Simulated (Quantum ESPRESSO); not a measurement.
## AlN (F-43m): modes at Γ and the response to a field

Aim: the zone-centre modes of AlN (F-43m).

Method: DFT LDA, scalar-relativistic, plane waves, PseudoDojo norm-conserving pseudopotentials, in Quantum ESPRESSO 7.5.

## Step 1: The structure

The structure is cubic, space group F-43m (No. 216). The conventional cell has a = 4.368 Å, b = 4.368 Å, c = 4.368 Å, α = 90.00°, β = 90.00°, γ = 90.00°. Al has 4 N at 1.89 Å nearest. Nearest to N lie 4 Al at 1.89 Å. Farther neighbours and most contacts between anions are not listed.

Structure file:

```
Al N
1.0
    -2.18399    0.00000    2.18399
     0.00000    2.18399    2.18399
    -2.18399    2.18399    0.00000
Al N
1 1
Cartesian
  0.0000 0.0000 0.0000
  -3.2760 3.2760 3.2760
```

## Step 2: A first look

A cheap run with smearing and empty bands tells whether the crystal has a gap, which decides between fixed occupations and smearing later on.

Input file probe.in:

```
&CONTROL
  calculation = 'scf'
  prefix      = 'x'
  outdir      = './tmp'
  pseudo_dir  = './pseudo'
  tprnfor     = .true.
  tstress     = .true.
  verbosity   = 'high'
/
&SYSTEM
  ibrav       = 2
  celldm(1)   = 8.25429937
  nat         = 2
  ntyp        = 2
  ecutwfc     = 92.0
  occupations = 'smearing'
  smearing    = 'gaussian'
  degauss     = 0.01
/
&ELECTRONS
  conv_thr         = 1.0d-07
  mixing_beta      = 0.7
  electron_maxstep = 100
/
ATOMIC_SPECIES
 Al     26.9815  Al.upf
 N      14.0070  N.upf
ATOMIC_POSITIONS crystal
 Al     0.000000000   0.000000000   0.000000000
 N      0.750000000   0.750000000   0.750000000
K_POINTS automatic
 8 8 8 0 0 0
```

Command:

```console
$ OMP_NUM_THREADS=1 mpirun -n 4 pw.x -nk 4 -in probe.in > probe.out
```

Log:

```text
[banners, grids, parts of the stress and lines that vanish by symmetry left out]
Program PWSCF v.7.5
     bravais-lattice index     =            2
     lattice parameter (alat)  =       8.2543  a.u.
[...]
kinetic-energy cutoff     =      92.0000  Ry
     charge density cutoff     =     368.0000  Ry
     scf convergence threshold =      1.0E-07
[...]
Exchange-correlation= SLA  PW   NOGX NOGC
                           (   1   4   0   0   0   0   0)
[...]
24 Sym. Ops. (no inversion) found
[...]
(     0          1          0      )
                  (     0          0          1      )
[...]
(  0.0000000  1.0000000  0.0000000 )
                  (  0.0000000  0.0000000  1.0000000 )
[...]
(     1          0         -1      )
                  (     0          0         -1      )
[...]
(  0.0000000  1.0000000  0.0000000 )
[...]
(    -1          0          1      )
                  (    -1          0          0      )
[...]
(  0.0000000  0.0000000  1.0000000 )
                  (  0.0000000 -1.0000000  0.0000000 )
[...]
number of k points=    29  Gaussian smearing, width (Ry)=  0.0100
[...]
End of self-consistent calculation
[...]
the Fermi energy is     9.0383 ev
!    total energy              =     -25.68365539 Ry
[...]
convergence has been achieved in   9 iterations
[...]
atom    1 type  1   force =     0.00000000    0.00000000   -0.00000000
     atom    2 type  2   force =     0.00000000   -0.00000000    0.00000000
[...]
Total force =     0.000000     Total SCF correction =     0.000000
[...]
total   stress  (Ry/bohr**3)                   (kbar)     P=      -48.28
[...]
XML data file, charge density, pseudopotentials, collected wavefunctions

   JOB DONE.
```

The job ended after 3 s (4 MPI ranks of Arm Neoverse V1, shared host).

Numbers from this step:

* volume per atom: 10.42 Å³
* pressure: -4.828 GPa
* gap on the k-mesh: 3.258 eV

A gap of 3.3 eV opens on this mesh, so the crystal is taken as an insulator; the start stands at -4.8 GPa.

## Step 3: Relaxing the cell and atoms

The relaxation runs at a cutoff a fifth above that of the response, since stress converges more slowly with the basis than frequencies do. Forces and stress are brought to rest with tight thresholds.

Input file relax.in:

```
&CONTROL
  calculation   = 'vc-relax'
  prefix        = 'x'
  outdir        = './tmp'
  pseudo_dir    = './pseudo'
  tprnfor       = .true.
  tstress       = .true.
  forc_conv_thr = 2.0d-05
  etot_conv_thr = 1.0d-07
  nstep         = 40
/
&SYSTEM
  ibrav       = 2
  celldm(1)   = 8.25429937
  nat         = 2
  ntyp        = 2
  ecutwfc     = 110
  occupations = 'fixed'
  nbnd        = 6
/
&ELECTRONS
  conv_thr         = 1.0d-11
  mixing_beta      = 0.7
  electron_maxstep = 100
/
&IONS
/
&CELL
  press_conv_thr = 0.2
/
ATOMIC_SPECIES
 Al     26.9815  Al.upf
 N      14.0070  N.upf
ATOMIC_POSITIONS crystal
 Al     0.000000000   0.000000000   0.000000000
 N      0.750000000   0.750000000   0.750000000
K_POINTS automatic
 8 8 8 0 0 0
```

Command:

```console
$ OMP_NUM_THREADS=1 mpirun -n 4 pw.x -nk 4 -in relax.in > relax.out
```

Log:

```text
[banners, grids, parts of the stress and lines that vanish by symmetry left out]
[banner, memory and clock lines left out]
Program PWSCF v.7.5

[...]
kinetic-energy cutoff     =     110.0000  Ry
     charge density cutoff     =     440.0000  Ry
     scf convergence threshold =      1.0E-11
[...]
energy convergence thresh.=      1.0E-07
     force convergence thresh. =      2.0E-05
     press convergence thresh. =      2.0E-01
     Exchange-correlation= SLA  PW   NOGX NOGC
                           (   1   4   0   0   0   0   0)
[...]
24 Sym. Ops. (no inversion) found
[...]
number of k points=    29
[...]
End of self-consistent calculation
[...]
highest occupied, lowest unoccupied level (ev):     6.6468    9.9052
!    total energy              =     -25.68370824 Ry
[...]
convergence has been achieved in  12 iterations
[...]
atom    1 type  1   force =    -0.00000000    0.00000000    0.00000000
     atom    2 type  2   force =     0.00000000    0.00000000    0.00000000
     Total force =     0.000000     Total SCF correction =     0.000000
[...]
total   stress  (Ry/bohr**3)                   (kbar)     P=      -48.38
[...]
number of bfgs steps    =   0
[...]
CELL_PARAMETERS (alat=  8.25429937)
[...]
ATOMIC_POSITIONS (crystal)
Al               0.0000000000       -0.0000000000        0.0000000000
N                0.7500000000        0.7500000000        0.7500000000
[...]
New effective cutoffs (rho, wfc):  445.34  111.81
[...]
End of self-consistent calculation
[...]
highest occupied, lowest unoccupied level (ev):     6.9048   10.1756
!    total energy              =     -25.68426995 Ry
[...]
convergence has been achieved in   9 iterations
[...]
atom    1 type  1   force =    -0.00000000    0.00000000   -0.00000000
     atom    2 type  2   force =     0.00000000   -0.00000000    0.00000000
     Total force =     0.000000     Total SCF correction =     0.000000
[...]
total   stress  (Ry/bohr**3)                   (kbar)     P=        1.35
[...]
number of bfgs steps    =   1
[...]
CELL_PARAMETERS (alat=  8.25429937)
[...]
ATOMIC_POSITIONS (crystal)
Al              -0.0000000000       -0.0000000000        0.0000000000
N                0.7500000000        0.7500000000        0.7500000000
[...]
New effective cutoffs (rho, wfc):  445.14  111.76
[...]
End of self-consistent calculation
[...]
highest occupied, lowest unoccupied level (ev):     6.8978   10.1683
!    total energy              =     -25.68427035 Ry
[...]
convergence has been achieved in   9 iterations
[...]
atom    1 type  1   force =     0.00000000    0.00000000    0.00000000
     atom    2 type  2   force =    -0.00000000   -0.00000000   -0.00000000
     Total force =     0.000000     Total SCF correction =     0.000000
[...]
total   stress  (Ry/bohr**3)                   (kbar)     P=       -0.05
[...]
number of bfgs steps    =   2
[...]
small trust_radius: resetting bfgs history
[...]
CELL_PARAMETERS (alat=  8.25429937)
[...]
ATOMIC_POSITIONS (crystal)
Al              -0.0000000000        0.0000000000        0.0000000000
N                0.7500000000        0.7500000000        0.7500000000
[...]
New effective cutoffs (rho, wfc):  445.15  111.77
[...]
End of self-consistent calculation
[...]
highest occupied, lowest unoccupied level (ev):     6.8980   10.1685
!    total energy              =     -25.68427035 Ry
[...]
convergence has been achieved in   6 iterations
[...]
atom    1 type  1   force =    -0.00000000   -0.00000000   -0.00000000
     atom    2 type  2   force =     0.00000000    0.00000000    0.00000000
     Total force =     0.000000     Total SCF correction =     0.000000
[...]
total   stress  (Ry/bohr**3)                   (kbar)     P=        0.00
[...]
bfgs converged in   4 scf cycles and   3 bfgs steps
[...]
End of BFGS Geometry Optimization
     Final enthalpy           =     -25.6842703519 Ry
     File ./tmp/x.bfgs deleted, as requested
[...]
CELL_PARAMETERS (alat=  8.25429937)
[...]
ATOMIC_POSITIONS (crystal)
Al              -0.0000000000        0.0000000000        0.0000000000
N                0.7500000000        0.7500000000        0.7500000000
[...]
Final scf calculation at the relaxed structure.
[...]
kinetic-energy cutoff     =     110.0000  Ry
     charge density cutoff     =     440.0000  Ry
     scf convergence threshold =      1.0E-13
[...]
press convergence thresh. =      2.0E-01
     Exchange-correlation= SLA  PW   NOGX NOGC
                           (   1   4   0   0   0   0   0)
[...]
24 Sym. Ops. (no inversion) found
[...]
number of k points=    29
[...]
c_bands:  1 eigenvalues not converged
     c_bands:  1 eigenvalues not converged
     c_bands:  1 eigenvalues not converged
[...]
End of self-consistent calculation
[...]
highest occupied, lowest unoccupied level (ev):     6.8980   10.1685
!    total energy              =     -25.68426523 Ry
[...]
convergence has been achieved in  25 iterations
[...]
atom    1 type  1   force =    -0.00000000   -0.00000000   -0.00000000
     atom    2 type  2   force =     0.00000000    0.00000000    0.00000000
     Total force =     0.000000     Total SCF correction =     0.000000
[...]
total   stress  (Ry/bohr**3)                   (kbar)     P=       -0.00
[...]
XML data file, charge density, pseudopotentials, collected wavefunctions
```

Run time: 16 s. Hardware: 4 MPI ranks; 63 s of CPU time.

Relaxation path:

```tsv
step	energy less that of the first step (eV)	largest force (eV/Å)	pressure (GPa)	volume (Å³)
1	0.0000	0.0000	-4.84	20.83
2	-0.0076	0.0000	0.14	20.32
3	-0.0076	0.0000	-0.01	20.34
4	-0.0076	0.0000	0.00	20.34
5	-0.0076	0.0000	0.00	20.34
```

```tsv
conventional cell, symmetrised	before	after	change
a (Å)	4.368	4.333	-0.8 %
b (Å)	4.368	4.333	-0.8 %
c (Å)	4.368	4.333	-0.8 %
volume (Å³/atom)	10.42	10.17	-2.4 %
```

The relaxed structure:

```cif
data_structure
_symmetry_space_group_name_H-M 'P 1'
_symmetry_Int_Tables_number 1
_cell_length_a 3.0639
_cell_length_b 3.0639
_cell_length_c 3.0639
_cell_angle_alpha 60.000
_cell_angle_beta 60.000
_cell_angle_gamma 60.000
_cell_volume 20.34
loop_
_atom_site_label
_atom_site_type_symbol
_atom_site_fract_x
_atom_site_fract_y
_atom_site_fract_z
_atom_site_occupancy
Al1 Al 0.00000 0.00000 0.00000 1
N2 N 0.75000 0.75000 0.75000 1
```

The last row of the table of steps is pw.x's closing run on a basis chosen anew for the final cell, so its energy can jump.

Numbers from this step:

- volume per atom: 10.17 Å³
- pressure: 0 GPa
- gap on the k-mesh: 3.271 eV

The volume changes by -2.4 % from the cell with which this run began.

## Step 4: Ground state

Perturbation theory inherits every error of the wavefunctions, so the threshold is set near the limit of the arithmetic. With a gap, occupations are fixed, which also allows the response to an electric field.

Input file scf.in:

```
&CONTROL
  calculation = 'scf'
  prefix      = 'x'
  outdir      = './tmp'
  pseudo_dir  = './pseudo'
  tprnfor     = .true.
  tstress     = .true.
/
&SYSTEM
  ibrav       = 2
  celldm(1)   = 8.18817556
  nat         = 2
  ntyp        = 2
  ecutwfc     = 92.0
  occupations = 'fixed'
  nbnd        = 6
/
&ELECTRONS
  conv_thr         = 1.0d-12
  mixing_beta      = 0.7
  electron_maxstep = 100
/
ATOMIC_SPECIES
 Al     26.9815  Al.upf
 N      14.0070  N.upf
ATOMIC_POSITIONS crystal
 Al     0.000000000   0.000000000   0.000000000
 N      0.750000000   0.750000000   0.750000000
K_POINTS automatic
 8 8 8 0 0 0
```

Command:

```console
$ OMP_NUM_THREADS=1 mpirun -n 4 pw.x -nk 4 -in scf.in > scf.out
```

Log:

```text
[banners, grids, parts of the stress and lines that vanish by symmetry left out]
[banner, memory and clock lines left out]
Program PWSCF v.7.5

[...]
kinetic-energy cutoff     =      92.0000  Ry
     charge density cutoff     =     368.0000  Ry
     scf convergence threshold =      1.0E-12
[...]
Exchange-correlation= SLA  PW   NOGX NOGC
                           (   1   4   0   0   0   0   0)
[...]
24 Sym. Ops. (no inversion) found
[...]
number of k points=    29
[...]
End of self-consistent calculation
[...]
highest occupied, lowest unoccupied level (ev):     6.8981   10.1686
!    total energy              =     -25.68421127 Ry
[...]
convergence has been achieved in  15 iterations
[...]
atom    1 type  1   force =     0.00000000    0.00000000    0.00000000
     atom    2 type  2   force =     0.00000000    0.00000000    0.00000000
     Total force =     0.000000     Total SCF correction =     0.000000
[...]
total   stress  (Ry/bohr**3)                   (kbar)     P=        0.17
[...]
XML data file, charge density, pseudopotentials, collected wavefunctions
```

It took 3.8 s on 4 MPI ranks; 15 s of CPU time.

Numbers from this step:

```yaml
pressure: 0.017 GPa
gap_on_the_k_mesh: 3.270 eV
```

The cell stands at 0.017 GPa, close enough for phonons.

[end of part 1 of 2]

[Host names and launcher messages were left out of these logs when they were recorded.]

[Logs are printed without paths, hosts, clocks, repeated set-up lines and the standing remarks that a program may print on its own settings, such as how far it seeks lower states.]

[Hosts, paths, dates, database ids (printed as entryN), source tags and the programs' standing remarks are cut or masked in the printed files.]
